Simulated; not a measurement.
## V_O (site 1) (0) in a 144-atom cell of ZrO2 (Pca2_1)

One charge state (0) of a vacancy in ZrO2 (Pca2_1), run in a cell of 144 host atoms with 1 O taken out.

Program: an electronic-structure code. Level of theory: plane-wave PAW DFT, PBEsol and PBE0; relaxation and single points of a defect supercell. Results are calculated unless marked as measured.

### Step 1. The structure

The cell holds 143 atoms: 48 Zr and 95 O. Cell: a = 10.513 Å, b = 11.386 Å, c = 15.211 Å, α = 90.0°, β = 90.0°, γ = 62.5°. It derives from ZrO2 (space group Pca2_1). Nearest the centre at fractional (0.451, 0.465, 0.536): Zr28 at 2.03 Å, Zr26 at 2.15 Å, Zr102 at 2.15 Å, O104 at 2.53 Å, O108 at 2.72 Å, O36 at 2.72 Å, O110 at 2.81 Å, O41 at 2.82 Å.

Screening for the image-charge correction: ε∞ = (5.42, 5.73, 5.43), ε0 = (22.57, 28.82, 27.19), computed on the host (DFPT, PBEsol).

The cell's shortest repeat is 10.5 Å.

### Step 2. Relaxing the atoms, PBEsol

Each atom starts 0.05 Å or so off its site in a random direction. Forces are taken at the zone centre alone.

Contents of q0.relax/input.yaml:

```yaml
crystal:
  lattice:
    - [5.25657752, 0.0, 0.0]
    - [5.25657752, 10.10017554, 0.0]
    - [0.0, 0.0, 5.07048323]
  atoms:
    - { symbol: Zr, position: [0.164979, 0.866385, 0.747311] }
    - { symbol: Zr, position: [0.664979, 0.366385, 0.747311] }
    - { symbol: Zr, position: [0.39775, 0.133615, 0.747311] }
    - { symbol: Zr, position: [0.89775, 0.633615, 0.747311] }
    - { symbol: Zr, position: [0.335021, 0.633615, 0.247311] }
    - { symbol: Zr, position: [0.835021, 0.133615, 0.247311] }
    - { symbol: Zr, position: [0.10225, 0.366385, 0.247311] }
    - { symbol: Zr, position: [0.60225, 0.866385, 0.247311] }
    - { symbol: O, position: [0.001185, 0.230892, 0.500001] }
    - { symbol: O, position: [0.501185, 0.730892, 0.500001] }
    - { symbol: O, position: [0.402222, 0.964963, 0.608688] }
    - { symbol: O, position: [0.902222, 0.464963, 0.608688] }
    - { symbol: O, position: [0.332149, 0.535037, 0.608688] }
    - { symbol: O, position: [0.832149, 0.035037, 0.608688] }
    - { symbol: O, position: [0.462969, 0.269108, 0.500001] }
    - { symbol: O, position: [0.962969, 0.769108, 0.500001] }
    - { symbol: O, position: [0.167851, 0.964963, 0.108688] }
    - { symbol: O, position: [0.667851, 0.464963, 0.108688] }
    - { symbol: O, position: [0.498815, 0.269108, 1.0e-06] }
    - { symbol: O, position: [0.998815, 0.769108, 1.0e-06] }
    - { symbol: O, position: [0.097778, 0.535037, 0.108688] }
    - { symbol: O, position: [0.597778, 0.035037, 0.108688] }
    - { symbol: O, position: [0.037031, 0.230892, 1.0e-06] }
    - { symbol: O, position: [0.537031, 0.730892, 1.0e-06] }
  supercell: [2, 1, 3]
  defects: [{ vacancy: 35 }]
basis:
  ecutwfc: 420
  xc_grid: 2
hamiltonian:
  xc: pbesol
kpoints:
  mp_grid: { grid: [1, 1, 1] }
scf:
  occupations: { method: fixed }
  max_iter: 60
output:
  forces: true
  charged_corrections:
    epsilon: [5.42, 5.73, 5.43]
    static_epsilon: [22.57, 28.82, 27.19]
    defect_position: [0.449356, 0.46632, 0.53537]
relax:
  f_tol: 0.02
  max_steps: 60
  random_displacement: { amplitude: 0.05, seed: 8597 }
checkpoint:
  write: "../q0.relax.run"
  compress: false
  write_wavefunctions: true
  write_every: 100000
```

The run is started by

```sh
$ dft run input.yaml --threads 32 --pin off --max-ram 131891MiB --backend cuda --events-out ev --progress --plain --runs-dir out
```

Numbers of over 12 decimals in the logs are rounded to 6 here.

The log of the run:

```text
[... repeated set-up lines and file paths are left out, and long positions are rounded to six places ...]
Engine: dft, aarch64-unknown-linux-gnu
Pseudopotentials: kind: paw
Pseudopotential: Zr, paw, valence charge 12, recommended cutoff 420 eV (normal), Zr.paw
Pseudopotential: O, paw, valence charge 6, recommended cutoff 420 eV (normal), O.paw
Functional definition: PBEsol
  exchange = pbesol_x
  correlation = pbesol_c
[...]
Crystal: 143 atoms, lattice volume = 1615.223 Å³
Basis set: ecut = 420 eV, 31607 PW (Γ), exchange–correlation on 144×160×216 points (8 copies of the dense FFT grid, shifted against one another)
Bands: 716, of which v1, the nominal top of the filled ones, is band 573 counted from 1 (572 counted from 0)
Symmetry: 1 space group operations
k-points: 1
Non-local potential: Zr, projectors of the file, l = 0: 3, l = 1: 2, l = 2: 2, l = 3: 2
Non-local potential: O, projectors of the file, l = 0: 2, l = 1: 2, l = 2: 1
PAW form: soft (Blöchl's): semilocal exchange-correlation on the pseudo side does not see the compensation charge
PAW frozen core: Zr, regenerated for the run's functional, and the local potential with it (the file was generated under x = pbe(κ = 0.804, μ = 0.219515), c = pbe(β = 0.066725))
PAW frozen core: O, regenerated for the run's functional, and the local potential with it (the file was generated under x = pbe(κ = 0.804, μ = 0.219515), c = pbe(β = 0.066725))
PAW one-centre angular grid: Zr, 590 points (default); XC on 64 Gauss nodes
PAW one-centre angular grid: O, 110 points (default); XC on 64 Gauss nodes
Initial density: superposition of atomic densities (neutral atoms: chi_scale 0, normalization atom), corrected by the library's trained network
Initial wavefunctions: pseudopotential atomic-orbital guess
[...]
Functional: x = pbesol(κ = 0.804, μ = 0.123457), c = pbesol(β = 0.046)
SCF iter   1: F=—  HF=-251708.182445 eV  |Δ(HF+E_count)|=         —  Δρ=1.81e-2  dr2=4.57e0  Hψ=2185
preconditioner: auto → Resta (q_TF=auto, 2.577 Å⁻¹)  ε∞=4.3  [insulator: Δε(μ)=1.271 eV  Ē_g=16.588 eV  n_scr=480 (ndim 8)  ℏωp=29.9 eV  f_vac=0.001  ε∞_Penn≈4.3]
SCF iter   2: F=—  HF=-251707.128588 eV  |Δ(HF+E_count)|=    1.05e0  Δρ=4.90e-3  dr2=2.72e-1  Hψ=1158
[...]
SCF iter   7: F=-251707.075838 eV  HF=-251707.075839 eV  |Δ(HF+E_count)|=   2.12e-5  Δρ=1.94e-5  dr2=5.81e-6  Hψ=1867
SCF 1 converged in 7 iterations: F = -251707.075838 eV  dr2 = 5.81e-6
  greatest PAW one-centre occupation: 0.996 electrons in one spin orbital (limit 2), on the Zr atom at site 5 (counted from 0), in its partial waves of l = 0
relax step   1: F+E_penalty+E_count = -251707.07583850 eV  Δ(F+E_penalty+E_count) = +0.000e0 eV  max|allowed force component| = 1.902e0 eV/Å  Δτ_max = 0.0000 Å  (7 SCF iters, dr2 threshold 1.00e-5 eV, accepted)
[... the SCF cycles and remarks between the steps are left out from here to the last step ...]
relax step   2: F+E_penalty+E_count = -251709.05462614 eV  Δ(F+E_penalty+E_count) = -1.979e0 eV  max|allowed force component| = 8.887e-1 eV/Å  Δτ_max = 0.1117 Å  (6 SCF iters, dr2 threshold 1.00e-4 eV, accepted)
relax step   3: F+E_penalty+E_count = -251709.86838967 eV  Δ(F+E_penalty+E_count) = -8.138e-1 eV  max|allowed force component| = 1.454e-1 eV/Å  Δτ_max = 0.0780 Å  (6 SCF iters, dr2 threshold 4.94e-5 eV, accepted)
relax step   4: F+E_penalty+E_count = -251709.88039810 eV  Δ(F+E_penalty+E_count) = -1.201e-2 eV  max|allowed force component| = 1.520e-1 eV/Å  Δτ_max = 0.0169 Å  (6 SCF iters, dr2 threshold 1.32e-6 eV, accepted)
relax step   5: F+E_penalty+E_count = -251709.88029344 eV  Δ(F+E_penalty+E_count) = +1.047e-4 eV  max|allowed force component| = 1.324e-1 eV/Å  Δτ_max = 0.0313 Å  (6 SCF iters, dr2 threshold 1.44e-6 eV, rejected (line search))
relax step   6: F+E_penalty+E_count = -251709.88039867 eV  Δ(F+E_penalty+E_count) = -5.681e-7 eV  max|allowed force component| = 1.521e-1 eV/Å  Δτ_max = 0.0000 Å  (8 SCF iters, accepted)
relax step   7: F+E_penalty+E_count = -251709.88029178 eV  Δ(F+E_penalty+E_count) = +1.069e-4 eV  max|allowed force component| = 1.326e-1 eV/Å  Δτ_max = 0.0313 Å  (5 SCF iters, dr2 threshold 2.31e-5 eV, rejected (line search))
[...]
SCF iter   1: F=—  HF=-251709.884372 eV  |Δ(HF+E_count)|=         —  Δρ=4.77e-4  dr2=2.95e-3  Hψ=1370
[...]
SCF iter   2: F=—  HF=-251709.883820 eV  |Δ(HF+E_count)|=   5.53e-4  Δρ=2.36e-4  dr2=5.99e-4  Hψ=1148
SCF iter   3: F=—  HF=-251709.883737 eV  |Δ(HF+E_count)|=   8.22e-5  Δρ=1.02e-4  dr2=1.38e-4  Hψ=1079
SCF iter   4: F=—  HF=-251709.888067 eV  |Δ(HF+E_count)|=   4.33e-3  Δρ=2.31e-5  dr2=8.19e-6  Hψ=969
SCF iter   5: F=—  HF=-251709.886593 eV  |Δ(HF+E_count)|=   1.47e-3  Δρ=5.89e-6  dr2=5.78e-7  Hψ=1115
SCF iter   6: F=—  HF=-251709.886593 eV  |Δ(HF+E_count)|=   4.69e-9  Δρ=3.39e-6  dr2=1.55e-7  Hψ=2063
SCF iter   7: F=-251709.886593 eV  HF=-251709.886593 eV  |Δ(HF+E_count)|=   1.33e-8  Δρ=1.04e-6  dr2=1.55e-8  Hψ=1677
SCF 8 converged in 7 iterations: F = -251709.886593 eV  dr2 = 1.55e-8
relax step   8: F+E_penalty+E_count = -251709.88659298 eV  Δ(F+E_penalty+E_count) = -6.194e-3 eV  max|allowed force component| = 1.813e-2 eV/Å  Δτ_max = 0.0156 Å  (7 SCF iters, accepted)
[...]
NSCF: frozen V_eff on 1 k-points
the band table was solved once a step of the walk had ended and its energy, with any forces and stress, was formed, with the checks that follow a solve (3223 applications of the Hamiltonian). They found nothing against the state; [...]
SCF converged after 7 iterations
Free energy (F): -251709.886593 eV
Harris-Foulkes:  -251709.886593 eV  (|F-HF|=5.88e-9)
Internal energy: -251709.886593 eV  (E = F + TS)
E sigma→0 (E₀):  -251709.886593 eV
Fermi energy:    13.856854 eV
--- Per-component energies (eV) ---
  E_band       = -3643.914920
  E_kinetic    = 32774.140409
  E_local      = -56697.007486  (includes V_loc(G=0)·N_el)
  E_nonlocal   = 8294.955913
  E_hartree    = 18687.499035
  E_xc         = -14734.031814
  E_vxc        = -18164.052798  (∫ρ·V_xc dr)
  E_paw        = -153620.495296  (= ΣΔE_a)
  E_vpaw       = -7227.185213  (= ΣTr[D̂ρ^β])
  E_aug_tail   = 0.235735  (compensation charges beyond the density's cutoff)
  E_ewald      = -86426.490022
  E_core_change = 11.306932  (= ΣΔE_core)
  E_smearing   = -0.000000  (= −TS)
  E_closure    = -0.000000  (closes the sum)
  Σ components = -251709.886593   (vs F -251709.886593, Δ=0.00e0)
--- Forces (eV/Å), atoms counted from 1 ---
  atom   1  Zr     0.00304355     0.00126546    -0.00020440
  atom   2  Zr     0.00088546    -0.00078754     0.00038098
  [... 4 atoms left out ...]
  [... 137 more lines of this table ...]
  max |Σ_I F_I| component: 1.03e-5 eV/Å
--- Band table (eV) ---
  k-point 0: bands = ["-36.2719", "-36.2579", "-36.2534", "-36.2499", "-36.2496", "-36.2420", "-36.2368", "-36.2352", "-36.2345", [... rest cut ...]
--- Relaxed structure (8 steps of the walk, 6 accepted, 0 SCFs on fresh bases) ---
  F+E_penalty+E_count = -251709.88659298 eV   max|allowed force component| = 1.813e-2 eV/Å
  atoms:
    - { symbol: Zr, position: [0.083080, 0.865889, 0.249669] }
    - { symbol: Zr, position: [0.333786, 0.365521, 0.248598] }
    [... 4 atoms left out ...]
  [... 137 more lines of this table ...]
```

Elapsed: 7.5 s, on 1 × NVIDIA GB200 with 32 threads of Arm Neoverse V2, shared host; peak memory 1.9 GiB.

Relaxation path:

```csv
step,energy less that of the first step (eV),largest force component (eV/Å)
1,0.0000,1.9019
2,-1.9788,0.8887
3,-2.7926,0.1454
4,-2.8046,0.1520
5,-2.8045,0.1324
6,-2.8046,0.1521
7,-2.8045,0.1326
8,-2.8108,0.0181
```

Relaxation steps 5, 7 were tried and not accepted.

The atoms that moved most (Å, from the sites as typed, ahead of the random displacement, the mean shift of all atoms taken out):

```csv
atom,dx,dy,dz,length
O108,-0.078,-0.042,-0.030,0.094
O104,-0.001,0.089,-0.009,0.089
O36,0.048,0.001,0.019,0.052
Zr29,0.036,-0.027,0.017,0.048
Zr126,-0.009,0.005,-0.044,0.045
O142,-0.029,-0.034,0.002,0.045
Zr26,-0.024,-0.002,0.031,0.039
O34,0.024,-0.023,0.019,0.039
```

The largest force component ends at 0.0181 eV/Å, within the tolerance of 0.02 eV/Å. The energy fell by 2.81 eV, counted from the randomly displaced start.

The atoms nearest to the centre after the run:

```csv
atom,distance (Å)
Zr28,2.052
Zr26,2.172
Zr102,2.179
O104,2.446
O108,2.641
O36,2.671
O34,2.801
O41,2.811
O110,2.816
O65,2.835
```

### Step 3. Single point on the relaxed structure

The energy is taken again at one point at (¼, ¼, ¼), on the same structure. This run also reports how far each state near the gap is spread.

The sampling is now one point at (¼, ¼, ¼).

Contents of q0.semi/input.yaml:

```yaml
crystal:
  checkpoint: "../q0.relax.run"
  host: checkpoint
basis:
  ecutwfc: 420
  xc_grid: 2
hamiltonian:
  xc: pbesol
kpoints:
  mp_grid: { grid: [1, 1, 1], shift: [0.25, 0.25, 0.25] }
scf:
  occupations: { method: fixed }
  max_iter: 60
output:
  forces: true
  charged_corrections:
    epsilon: [5.42, 5.73, 5.43]
    static_epsilon: [22.57, 28.82, 27.19]
    defect_position: [0.449356, 0.46632, 0.53537]
  eigenvalues: true
  eigenstates: { localisation: true }
checkpoint:
  read: "../q0.relax.run"
  write: "../q0.semi.run"
  compress: false
  write_wavefunctions: false
  write_every: 100000
```

The log of the run:

```text
[...]
crystal.checkpoint: the structure is that of <dir>, a `relax` run, at its step 8: its result, under pbesol at a charge of 0 e; 143 atoms read, 0 with a starting moment; crystal.structure_sha256 for this input is
[...]
device memory: the entry about to start is reckoned to put 8.2 GiB on a device that reports 182.5 GiB free
GPU FFT provider: cuFFT
GPU libraries: cuBLAS 13.8.1, cuFFT 12.4.0, cuSOLVER 12.3.2
GPU matrix products: emulated (plane waves: as basis.precision tells), large ones in fixed point in workspaces of 1.00 GiB
Crystal: 143 atoms, lattice volume = 1615.223 Å³
Basis set: ecut = 420 eV, 31607 PW (Γ), exchange–correlation on 144×160×216 points (8 copies of the dense FFT grid, shifted against one another)
Bands: 716, of which v1, the nominal top of the filled ones, is band 573 counted from 1 (572 counted from 0)
Symmetry: 1 space group operations
[...]
k-points: 1
[...]
Stability of the state it starts from, as read at its close in the unpolarized treatment: not read negative (Ritz values of 1 − χ₀K, real part plus size of imaginary part, from 1.1 to 1.5, by its mixing steps under no symmetry)
[...]
GPU buffer pool allocated for 622080 grid points (all kernels)
GPU transforms: local potential and band sums: pruned to the plane-wave sphere, on 72×80×108
[...]
iter 1 solved again at ethr=1.09e-7 eV; its pass at ethr=3.10e-3 eV (dr2=1.25e-3 eV) is discarded
[...]
SCF iter   6: F=-251710.047410 eV  HF=-251710.047410 eV  |Δ(HF+E_count)|=   1.80e-7  Δρ=2.36e-6  dr2=7.63e-8  Hψ=3611
SCF 1 converged in 6 iterations: F = -251710.047410 eV  dr2 = 7.63e-8
[...]
SCF converged after 6 iterations
Free energy (F): -251710.047410 eV
[...]
Internal energy: -251710.047410 eV  (E = F + TS)
E sigma→0 (E₀):  -251710.047410 eV
Fermi energy:    13.878936 eV
[...]
--- Forces (eV/Å), atoms counted from 1 ---
  atom   1  Zr     0.00978236    -0.00058944    -0.00483359
  atom   2  Zr     0.00956455    -0.00426057     0.00424039
  [... 4 atoms left out ...]
  [... 137 more lines of this table ...]
  max |Σ_I F_I| component: 9.19e-5 eV/Å
--- Band table (eV) ---
[...]
```

The job ended after 4 s (1 × NVIDIA GB200 with 32 threads; peak memory 2 GiB).

Under PBEsol at one point at (¼, ¼, ¼) the largest force component on this structure is 0.04 eV/Å.

States next to the filling edge at the first k-point, on the run's own zero (eigenstates.tsv). The participation number counts the atoms that a state is spread over, of 143; bands count from 0.

```csv
spin,band,energy (eV),occupation,participation,largest share on,share
both,567,10.887,2.00,52.6,O12,0.04
both,568,10.909,2.00,49.0,O59,0.05
both,569,10.928,2.00,50.0,O130,0.05
both,570,11.003,2.00,46.8,O92,0.04
both,571,11.031,2.00,51.6,O93,0.04
both,572,13.879,2.00,9.7,Zr28,0.20
both,573,14.963,0.00,35.0,Zr28,0.08
both,574,15.048,0.00,88.4,Zr97,0.03
both,575,15.087,0.00,75.0,Zr25,0.04
both,576,15.107,0.00,68.1,Zr28,0.06
both,577,15.120,0.00,83.5,Zr55,0.02
```

Under PBEsol at one point at (¼, ¼, ¼), the highest filled state is spread over 10 of 143 atoms, and the lowest empty one, 1.08 eV above it, is spread over 35 of 143 atoms.

(Part 1 of 2 ends here.)

[Logs are printed without paths, hosts, clocks, repeated set-up lines and the standing remarks that a program may print on its own settings, such as how far it seeks lower states.]

[Hosts, paths, dates, database ids (printed as entryN), source tags and the programs' standing remarks are cut or masked in the printed files.]

[A defect's name tells the site on which it was built; relaxed atoms can leave that site.]

[For some hosts the program warned that the k-mesh of the response run may be too coarse for force constants and the static dielectric constant; such warnings are not shown here.]
